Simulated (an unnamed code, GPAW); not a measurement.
# Optical response of a layer of TlSe (model structure), part 2 of 2

Wanted: the polarisability per area and the absorbance of a TlSe (model structure) sheet. The structure is a model built here, which may or may not match a known phase. The cell is first relaxed with the unnamed code.

GPAW 26.7.0; DFT, RPBE, plane-wave PAW (GPAW data sets), scalar-relativistic, RPA, optical limit.

So far: The starting structure; Relaxation.

## Step 3: Ground state

First the ground state: is it a metal or has it a gap?

This step: DFT, RPBE, plane-wave PAW (GPAW data sets), scalar-relativistic, ground state (GPAW 26.7.0).

The cell differs from the one that the last finished run ended in (c 34.524 → 21.307 Å).

Input file gs.py:

```python
from ase import Atoms
from ase.dft.bandgap import bandgap
from gpaw import GPAW, PW, FermiDirac

atoms = Atoms(['Tl', 'Tl', 'Se', 'Se'],
              cell=[[4.342683596892, -0.000000000029, 0.000000000000],
                    [-2.171341798421, 3.760874315521, 0.000000000000],
                    [0.000000000000, 0.000000000000, 21.307304560000]],
              scaled_positions=[[0.000000000000, 1.000000000000, 0.569758188100],
                                [0.000000000000, 1.000000000000, 0.430241811900],
                                [0.333333333333, 0.666666666667, 0.628810907700],
                                [0.333333333333, 0.666666666667, 0.371189092300]],
              pbc=[True, True, False])
atoms.calc = GPAW(mode=PW(400), xc='RPBE', kpts={'size': (6, 6, 1), 'gamma': True},
                  occupations=FermiDirac(0.05), maxiter=150, txt='gs.txt')
print('energy (eV)', atoms.get_potential_energy())
print('Fermi level (eV)', atoms.calc.get_fermi_level())
print('valence electrons', atoms.calc.get_number_of_electrons())
print('gap (eV)', bandgap(atoms.calc, output=None)[0])
print('direct gap (eV)', bandgap(atoms.calc, direct=True, output=None)[0])
atoms.calc.write('gs.gpw')
```

On the command line:

```
OMP_NUM_THREADS=1 python gs.py
```

Numbers of over 12 decimals in the logs are rounded to 6 here.

The log of the run:

```text
__  _  _
 | _ |_)|_||  |
 |__||  | ||/\| - 26.7.0

Versions:
  Python: 3.12.14
  ASE:    3.29.0
  Numpy:  2.5.5
  Scipy:  1.18.1
  Libxc:  7.0.0

Input parameters:
  mode=PW(ecut=400.0),
  kpts=MonkhorstPack(size=(6, 6, 1), gamma=True),
  maxiter=150,
  occupations=Occupations(name='fermi-dirac', width=0.05, fixmagmom=False),
  xc=XC(name='RPBE')

Diagonalizing LCAO Hamiltonian
Converting LCAO to pw mode

            Se
        Tl

        Tl

            Se

Atoms  # Å, Bohr magnetons
|   | symbol |         x |        y |         z |    initial magnetic moments |
| 0 |     Tl | -2.171342 | 3.760874 | 12.140011 | ( 0.0000,  0.0000,  0.0000) |
| 1 |     Tl | -2.171342 | 3.760874 |  9.167293 | ( 0.0000,  0.0000,  0.0000) |
| 2 |     Se |  0.000000 | 2.507250 | 13.398266 | ( 0.0000,  0.0000,  0.0000) |
| 3 |     Se |  0.000000 | 2.507250 |  7.909039 | ( 0.0000,  0.0000,  0.0000) |

Unit cell  # Å
| periodic |         x |         y |         z |   lengths |     angles |
|      yes |  4.342684 | -0.000000 |  0.000000 |  4.342684 |  90.000000 |
|      yes | -2.171342 |  3.760874 |  0.000000 |  4.342684 |  90.000000 |
|       no |  0.000000 |  0.000000 | 21.307305 | 21.307305 | 120.000000 |

Number of symmetries: 12
Symmetry operations  # r_c * U_cc + t_c -> r_c
|    | kind |            matrix            |
|  0 |  σ   |  1, 1, 0,  0,-1, 0,  0, 0, 1 |
|  1 |  C2  |  1, 1, 0,  0,-1, 0,  0, 0,-1 |
|  2 |  E   |  1, 0, 0,  0, 1, 0,  0, 0, 1 |
|  3 |  σ   |  1, 0, 0,  0, 1, 0,  0, 0,-1 |
|  4 |  C3  |  0, 1, 0, -1,-1, 0,  0, 0, 1 |
|  5 |  S3  |  0, 1, 0, -1,-1, 0,  0, 0,-1 |
|  6 |  σ   |  0,-1, 0, -1, 0, 0,  0, 0, 1 |
|  7 |  C2  |  0,-1, 0, -1, 0, 0,  0, 0,-1 |
|  8 |  σ   | -1, 0, 0,  1, 1, 0,  0, 0, 1 |
|  9 |  C2  | -1, 0, 0,  1, 1, 0,  0, 0,-1 |
| 10 |  C3  | -1,-1, 0,  1, 0, 0,  0, 0, 1 |
| 11 |  S3  | -1,-1, 0,  1, 0, 0,  0, 0,-1 |

BZ-sampling:
  Number of BZ points: 36
  Number of IBZ points: 7

  Monkhorst-Pack size: [6, 6, 1]
  Monkhorst-Pack shift: [0.083333, 0.083333, 0.0]

K-points  # in reciprocal-cell coordinates
|   |                                coordinates |     weight |
| 0 | (  0.00000000,   0.00000000,   0.00000000) | 0.02777778 |
| 1 | (  0.16666667,   0.00000000,   0.00000000) | 0.16666667 |
| 2 | (  0.33333333,  -0.16666667,   0.00000000) | 0.16666667 |
| 3 | (  0.33333333,   0.00000000,   0.00000000) | 0.16666667 |
| 4 | (  0.33333333,   0.33333333,   0.00000000) | 0.05555556 |
| 5 | (  0.50000000,   0.33333333,   0.00000000) | 0.33333333 |
| 6 | (  0.50000000,   0.50000000,   0.00000000) | 0.08333333 |

Plane wave coefficients: 6387
Cutoff: 400.0 eV

Spin-components: 1 (collinear spins)
Bands:           26
Projectors:      22
Spin-degeneracy: 2
Datatype:        complex128

Parallelization:
  kpt:    1
  domain: 1
  band:   1

Density:
  Valence electrons: 38.0
  Components: 1
  Grid points: [ 21  21 100]
  Charge: 0.0  # |e|

Potential:
  Grid points: [ 21  21 100]

species:
  Tl:
    name:    Thallium
    id:
    Z:       81.0
    valence: 13
    core:    68
    charge:  0.0  # [|e|]
    compensation charges:
      type: gauss
      rc: 0.38  # [Å]
      lmax: 2
    cutoffs:
      filter: 2.11  # [Å]
      core: 2.55  # [Å]
    projectors
    | kind |    occ | energy [eV] | rcut [Å] |
    |   6s |  2.000 |      -9.422 |    1.212 |
    |   6p |  1.000 |      -2.311 |    1.270 |
    |   5d | 10.000 |     -15.519 |    1.191 |
    |    s |        |      17.789 |    1.212 |
    |    p |        |      24.901 |    1.270 |
    |    d |        |      11.693 |    1.191 |

    Using partial waves for Tl as LCAO basis

  Se:
    name:    Selenium
    id:
    Z:       34.0
    valence: 6
    core:    28
    charge:  0.0  # [|e|]
    compensation charges:
      type: gauss
      rc: 0.27  # [Å]
      lmax: 2
    cutoffs:
      filter: 1.77  # [Å]
      core: 2.67  # [Å]
    projectors
    | kind |    occ | energy [eV] | rcut [Å] |
    |   4s |  2.000 |     -17.221 |    0.847 |
    |   4p |  4.000 |      -6.481 |    1.005 |
    |    s |        |       9.991 |    0.847 |
    |    p |        |      20.730 |    1.005 |
    |    d |        |       0.000 |    0.847 |

    Using partial waves for Se as LCAO basis

Reference energy: -1232340.316502  # eV

eigensolver:
  PPCG
  Converge bands: occupied
  niter=2

density mixing:
  MSR1-Mixer
  Pratt-step length: 0.05
  Maximum mixing coefficient: 0.75
  Old densities: 10
  SVD Regularization: 0.005
  Good broyden scale: 1.0
  Trust region scale: 1.0
  Backstep threshold: 4.0
  History deletion threshold: 6.0
  Fourier metric: weight=20.0, sigma=0.015

occupation numbers:
  Fermi-Dirac:
    width: 0.0500  # eV

poisson solver:
  ecut: 3200.0  # eV

xc functional:
  name: RPBE with 2 nearest neighbor stencil

convergence criteria:
- Maximum [total energy] change in last 3 cyles: 0.0005 eV / valence electron
- Maximum integral of absolute [dens]ity change: 0.0001 electrons / valence electron
- Maximum integral of absolute [eigenst]ate change: 4e-08 eV^2 / valence electron
maximum number of iterations: 150

SCF iterations
|iter     |      energy | eigst |  dens |
|iter:   1||  -11.685436 | -0.48 |       |
|iter:   2||  -11.553941 | -2.09 | -1.23 |
|iter:   3||  -11.273311 | -1.71 | -1.28 |
|iter:   4||  -11.276086 | -2.88 | -1.66 |
|iter:   5||  -11.283243c| -3.50 | -2.08 |
|iter:   6||  -11.282324c| -3.77 | -2.52 |
|iter:   7||  -11.282472c| -5.03 | -3.12 |
|iter:   8||  -11.282503c| -5.74 | -3.61 |
|iter:   9||  -11.282505c| -6.67 | -4.26c|
|iter:  10||  -11.282505c| -7.47c| -4.86c|

Converged in 10 steps
Energy contributions relative to reference atoms: (reference = -1232340.316502)

Energy contributions:
  Kinetic:          21.525385
  Coulomb:         -21.323386
  Zero:              0.191146
  External:          0.000000
  Xc:              -11.674666
  Entropy:          -0.001967
  Spinorbit:         0.000000
  ----------------------------
  Free energy:     -11.283488
  Extrapolated:    -11.282505

dipole moment: (-19.759001, -29.742949, 0.000174)  # |e|*Ang

Fermi level: -1.973
Eigenvalues  # (at kpt = [0.000, 0.000, 0.000])
| band index |      eig [eV] | occ [0-2] |
|          0 |       -14.453 |     2.000 |
|        ... |               |           |
|         11 |       -12.612 |     2.000 |
|         12 |        -7.874 |     2.000 |
|         13 |        -5.824 |     2.000 |
|         14 |        -2.874 |     2.000 |
|         15 |        -2.874 |     2.000 |
|         16 |        -2.794 |     2.000 |
|         17 |        -2.794 |     2.000 |
|         18 |        -2.281 |     1.996 |
|         19 |        -1.850 |     0.157 |
|         20 |        -0.104 |     0.000 |
|         21 |         2.403 |     0.000 |
|         22 |         2.403 |     0.000 |
|         23 |         3.196 |     0.000 |
|         24 |         3.598 |     0.000 |
|         25 |         3.598 |     0.000 |

Gap: 0.342 eV
Transition (v -> c):
  (s=0, k=1, n=18, [0.17, 0.00, 0.00]) -> (s=0, k=0, n=19, [0.00, 0.00, 0.00])
Direct/indirect transitions are different
Direct gap: 0.431 eV
Transition at: (s=0, k=0, n=18, [0.00, 0.00, 0.00])
vacuum-level: 3.610  # V

--- standard output ---
energy (eV) -11.282505
Fermi level (eV) -1.972846
valence electrons 38.0
gap (eV) 0.341802
direct gap (eV) 0.431450
```

This step gave:

| Property | Result |
| --- | --- |
| energy | -11.28 eV |
| Fermi energy | -1.973 eV |
| gap on the k-mesh | 0.3418 eV |
| direct gap on the mesh | 0.4315 eV |
| electrons | 38 |

There is a gap, 0.34 eV on this mesh (points off the mesh can give less), so no carriers' term is needed.

## Step 4: Bands for the response

The response needs many more empty bands than the density does.

This step: DFT, RPBE, plane-wave PAW (GPAW data sets), scalar-relativistic, bands at fixed density (GPAW 26.7.0).

Input file nscf.py:

```python
from ase.dft.bandgap import bandgap
from gpaw import GPAW, FermiDirac

calc = GPAW('gs.gpw').fixed_density(kpts={'size': (18, 18, 1), 'gamma': True}, nbands=78, convergence={'bands': 72},
                                    occupations=FermiDirac(0.001), txt='nscf.txt')
print('gap (eV)', bandgap(calc, output=None)[0])
print('direct gap (eV)', bandgap(calc, direct=True, output=None)[0])
print('top band over the Fermi level (eV)', min(calc.get_eigenvalues(kpt=k)[71] for k in range(len(calc.get_ibz_k_points()))) - calc.get_fermi_level())
calc.write('full.gpw', mode='all')
```

On the command line:

```
OMP_NUM_THREADS=1 python nscf.py
```

The log of the run:

```text
Diagonalizing LCAO Hamiltonian
Converting LCAO to pw mode
convergence criteria:
- Maximum integral of absolute [eigenst]ate change: 4e-08 eV^2 / valence electron
maximum number of iterations: 150

SCF iterations
|iter     |      energy | eigst |  dens |
|iter:   1||             | +3.44 |       |
|iter:   2||             | +2.12 |       |
|iter:   3||             | +1.30 |       |
|iter:   4||             | +0.48 |       |
|iter:   5||             | -0.18 |       |
|iter:   6||             | -0.65 |       |
|iter:   7||             | -1.15 |       |
|iter:   8||             | -1.58 |       |
|iter:   9||             | -2.06 |       |
|iter:  10||             | -2.52 |       |
|iter:  11||             | -3.00 |       |
|iter:  12||             | -3.49 |       |
|iter:  13||             | -3.97 |       |
|iter:  14||             | -4.44 |       |
|iter:  15||             | -4.91 |       |
|iter:  16||             | -5.36 |       |
|iter:  17||             | -5.81 |       |
|iter:  18||             | -6.23 |       |
|iter:  19||             | -6.65 |       |
|iter:  20||             | -7.00 |       |
|iter:  21||             | -7.39 |       |
|iter:  22||             | -7.65c|       |
SCF steps: 22
  __  _  _
 | _ |_)|_||  |
 |__||  | ||/\| - 26.7.0

Versions:
  Python: 3.12.14
  ASE:    3.29.0
  Numpy:  2.5.5
  Scipy:  1.18.1
  Libxc:  7.0.0

Input parameters:
  mode=PW(ecut=400.0),
  convergence={'bands': 72},
  gpts=array([ 21,  21, 100]),
  kpts=MonkhorstPack(size=(18, 18, 1), gamma=True),
  maxiter=150,
  nbands=78,
  occupations=Occupations(name='fermi-dirac', width=0.001, fixmagmom=False),
  parallel={},
  xc=XC(name='RPBE')

--- standard output ---
gap (eV) 0.328329
direct gap (eV) 0.431450
top band over the Fermi level (eV) 17.342152
```

Numbers from this step:

| Item | Value |
| --- | --- |
| gap on the k-mesh | 0.3283 eV |

## Step 5: Dielectric function, RPA

Local fields let the induced charge screen the field inside the cell, which as a rule lowers ε, most along directions where the density is uneven.

This step: DFT, RPBE, plane-wave PAW (GPAW data sets), scalar-relativistic, RPA, optical limit (GPAW 26.7.0).

Input file df.py:

```python
from gpaw.response.df import DielectricFunction

df = DielectricFunction('full.gpw', frequencies={'type': 'nonlinear', 'domega0': 0.03, 'omega2': 8},
                        ecut=50,
                        eta=0.2,
                        nbands=72,
                        truncation='2D',
                        txt='df.txt')
for direction in ['x', 'z']:
    df.get_polarizability(xc='RPA', direction=direction, filename=f'df_{direction}.csv')
```

On the command line:

```
OMP_NUM_THREADS=1 python df.py
```

The log of the run:

```text
Using integrator: PointIntegrator
NonLinearFrequencyDescriptor(from 0.000 to 31.899 eV, 402 points)
Nonperiodic BCs:  [False False  True]
Using integrator: PointIntegrator
NonLinearFrequencyDescriptor(from 0.000 to 31.899 eV, 402 points)
Nonperiodic BCs:  [False False  True]

Calculating chi0 body with:
    Ground state adapter containing:
    Number of spins: 1
    Number of kpoints: 324
    Number of irreducible kpoints: 37
    Number of completely occupied states: 19
    Number of partially occupied states: 19

    Linear response parametrization:
    q_c: [0.0, 0.0, 0.0]
    Number of frequency points: 402
    Planewave cutoff: 50.0
    Number of bands: 72
    Number of planewaves: 295
    Broadening (eta): 0.2

Integrating chi0 body.

Symmetries of q_c:
    Direct symmetries (Uq -> q): 12
    Indirect symmetries (TUq -> q): 12
In total 24 allowed symmetries.

37 groups of equivalent kpoints. 88.580247% reduction.

Integral kind: spectral function

Calculating chi0 optical extensions with:
    Ground state adapter containing:
    Number of spins: 1
    Number of kpoints: 324
    Number of irreducible kpoints: 37
    Number of completely occupied states: 19
    Number of partially occupied states: 19

    Linear response parametrization:
    Number of frequency points: 402
    Planewave cutoff: 50.0
    Number of bands: 72
    Number of planewaves: 295
    Broadening (eta): 0.2
Integrating chi0 head and wings.

Symmetries of q_c:
    Direct symmetries (Uq -> q): 12
    Indirect symmetries (TUq -> q): 12
In total 24 allowed symmetries.

37 groups of equivalent kpoints. 88.580247% reduction.

Integral kind: spectral function wings
```

Read-outs, printed or worked out from the files:

* static polarisability along x: 5.861 Å
* strongest absorbance peak: 5.889 eV
* peak absorbance: 12.83 %

The absorbance of the free sheet, E ∥ x has structure finer than the step of the table below, so its rows give means over 0.5 eV, whole bins alone (the curve runs from 0 to 17.3 eV). Peaks (eV: height): 2.74: 11.4, 4.02: 12.0, 5.87: 12.8, 15.73: 5.27.

Values under the direct gap are tails of Lorentzian lines. Table of absorbance of the free sheet, E ∥ x by photon energy; means over each step:

photon energy (eV), absorbance of the free sheet, E ∥ x (%) and a bar:
```
      0.5        0.1 
      1.0        1.3 ###
      1.5        2.5 ######
      2.0        4.4 ##########
      2.5        9.9 ########################
      3.0        9.2 ######################
      3.5        7.2 #################
      4.0       10.8 ##########################
      4.5        9.1 ######################
      5.0       10.4 #########################
      5.5       10.8 ##########################
      6.0       12.3 ##############################
      6.5       11.5 ############################
      7.0        9.7 #######################
      7.5        6.9 #################
      8.0        5.5 #############
      8.5        4.9 ############
      9.0        5.3 #############
      9.5        5.8 ##############
     10.0        5.0 ############
     10.5        4.8 ###########
     11.0        4.3 ##########
     11.5        4.6 ###########
     12.0        4.7 ###########
     12.5        3.7 #########
     13.0        3.0 #######
     13.5        3.1 #######
     14.0        3.6 ########
     14.5        3.8 #########
     15.0        4.2 ##########
     15.5        4.9 ############
     16.0        4.4 ##########
     16.5        3.7 #########
     17.0        3.9 #########
```

The Im polarisability per area has structure finer than the step of the table below, so its rows give means over 0.5 eV, whole bins alone (the curve runs from 0 to 17.3 eV). Peaks (eV: height): E ∥ x 2.66: 7.51, 4.02: 5.32; E ∥ z 10.81: 1.04, 11.79: 0.796, 16.13: 0.892.

Values under the direct gap are tails of Lorentzian lines. Im polarisability per area against photon energy; means over each step:

```csv
photon energy (eV),E ∥ x (Å),E ∥ z (Å)
0.5,0.401,0.00817
1.0,1.95,0.0152
1.5,2.67,0.0191
2.0,3.55,0.0259
2.5,6.91,0.0385
3.0,5.37,0.0905
3.5,3.50,0.0769
4.0,4.78,0.136
4.5,3.49,0.148
5.0,3.66,0.116
5.5,3.46,0.122
6.0,3.71,0.106
6.5,3.17,0.108
7.0,2.42,0.170
7.5,1.57,0.251
8.0,1.15,0.282
8.5,0.945,0.337
9.0,0.984,0.390
9.5,1.03,0.382
10.0,0.821,0.621
10.5,0.748,0.891
11.0,0.642,0.891
11.5,0.654,0.725
12.0,0.642,0.762
12.5,0.480,0.694
13.0,0.375,0.631
13.5,0.371,0.536
14.0,0.416,0.503
14.5,0.428,0.453
15.0,0.459,0.448
15.5,0.518,0.491
16.0,0.453,0.795
16.5,0.365,0.669
17.0,0.374,0.539
```

Table of Re polarisability per area by photon energy:

| photon energy (eV) | E ∥ x (Å) | E ∥ z (Å) |
| --- | --- | --- |
| 0.0 | 5.86 | 0.587 |
| 0.5 | 6.19 | 0.590 |
| 1.0 | 6.72 | 0.589 |
| 1.5 | 5.50 | 0.594 |
| 2.0 | 6.32 | 0.606 |
| 2.5 | 4.55 | 0.627 |
| 3.0 | 0.160 | 0.633 |
| 3.5 | 1.60 | 0.619 |
| 4.0 | 1.16 | 0.637 |
| 4.5 | 0.132 | 0.602 |
| 5.0 | 0.416 | 0.583 |
| 5.5 | 0.0339 | 0.615 |
| 6.0 | -0.801 | 0.624 |
| 6.5 | -1.28 | 0.683 |
| 7.0 | -1.81 | 0.755 |
| 7.5 | -1.73 | 0.746 |
| 8.0 | -1.29 | 0.751 |
| 8.5 | -1.01 | 0.745 |
| 9.0 | -0.723 | 0.758 |
| 9.5 | -0.771 | 0.806 |
| 10.0 | -0.868 | 0.935 |
| 10.5 | -0.728 | 0.775 |
| 11.0 | -0.666 | 0.282 |
| 11.5 | -0.561 | 0.429 |
| 12.0 | -0.638 | 0.271 |
| 12.5 | -0.655 | 0.236 |
| 13.0 | -0.510 | 0.149 |
| 13.5 | -0.388 | 0.168 |
| 14.0 | -0.346 | 0.167 |
| 14.5 | -0.304 | 0.203 |
| 15.0 | -0.307 | 0.273 |
| 15.5 | -0.291 | 0.379 |
| 16.0 | -0.451 | 0.370 |
| 16.5 | -0.355 | -0.0220 |
| 17.0 | -0.305 | 0.0904 |

## Step 6: Summary of results

| Item | Value |
| --- | --- |
| static polarisability along x | 5.86 Å |
| strongest absorbance peak | 5.89 eV |
| peak absorbance | 12.8 % |

At this level (RPBE, RPA) the TlSe sheet has a static in-plane polarisability of 5.86 Å and absorbs 7.0 % of green light at normal incidence. In the base run the highest peak of the absorbance is 12.8 % of normally incident light, at 5.89 eV (E ∥ x, up to 17 eV). On the mesh the gap is 0.33 eV and the least direct gap 0.43 eV, so on this mesh the band edges lie at different points. Excitons and phonon-assisted transitions are missing; RPBE gaps are as a rule too small, which pulls the onset down and the polarisability up, while the missing spin-orbit coupling works the other way with such heavy atoms. Spin-orbit coupling is left out although heavy atoms are present. The sum runs over mesh points, so small or evenly spaced maxima can still be ripples of the mesh. The curves end at 17 eV, about where the summed bands run out. GPAW gives the polarisability directly, with the Coulomb interaction cut off across the sheet. Besides steps told in other documents, this task had 1 step that the program refused or didn't finish; those not told in a step above aren't shown.

[Machine, clock and banner lines and Python warnings are left out of the logs.]

[Logs are printed without paths, hosts, clocks, repeated set-up lines and the standing remarks that a program may print on its own settings, such as how far it seeks lower states.]

[Hosts, paths, dates, database ids (printed as entryN), source tags and the programs' standing remarks are cut or masked in the printed files.]
